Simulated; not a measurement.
Records of electronic-structure calculations.

SnS (F-43m): relaxing the cell for a phonon run. Symmetry: F-43m, No. 216, cubic system. The conventional cell has a = 6.419 Å, b = 6.419 Å, c = 6.419 Å, α = 90.00°, β = 90.00°, γ = 90.00°. Nearest to Sn lie 4 S at 2.78 Å. Nearest to S lie 4 Sn at 2.78 Å. Farther neighbours and most contacts between anions are not listed. The calculation used DFT PBEsol, scalar-relativistic, plane waves, PAW; PAW set soft_1, with cutoff 420 eV, 12×12×12 k-mesh, Methfessel-Paxton occupations, smearing width 0.2 eV, PAW set soft 1 in one of its runs. The space group after relaxation (within 0.01 Å) is F-43m. The lattice constant a is 6.419 Å and the lattice constant b is 6.419 Å. The lattice constant c is 6.419 Å and the volume per atom is 33.1 Å³. It took 4 runs, 6.7 s in all on 4 threads of AMD EPYC 9B45 (Zen 5), shared host (the runs of this entry). The forces vanish by symmetry and the pressure is -0.007 GPa, within the tolerances set. The cell now holds 33.05 Å³/atom. The relaxation keeps the symmetry of its start, so it says nothing on stability against lower symmetry. Spin-orbit coupling is left out, which can matter for the heavy elements here. The PAW files were made for PBE and serve the other functionals too.

```xyz
2
Lattice="0.0000 3.2093 3.2093 3.2093 0.0000 3.2093 3.2093 3.2093 0.0000" Properties=species:S:1:pos:R:3 pbc="T T T"
Sn    0.0000    0.0000    0.0000
S     4.8140    4.8140    4.8140
```

[Logs are printed without paths, hosts, clocks, repeated set-up lines and the standing remarks that a program may print on its own settings, such as how far it seeks lower states.]

[Hosts, paths, dates, database ids (printed as entryN), source tags and the programs' standing remarks are cut or masked in the printed files.]
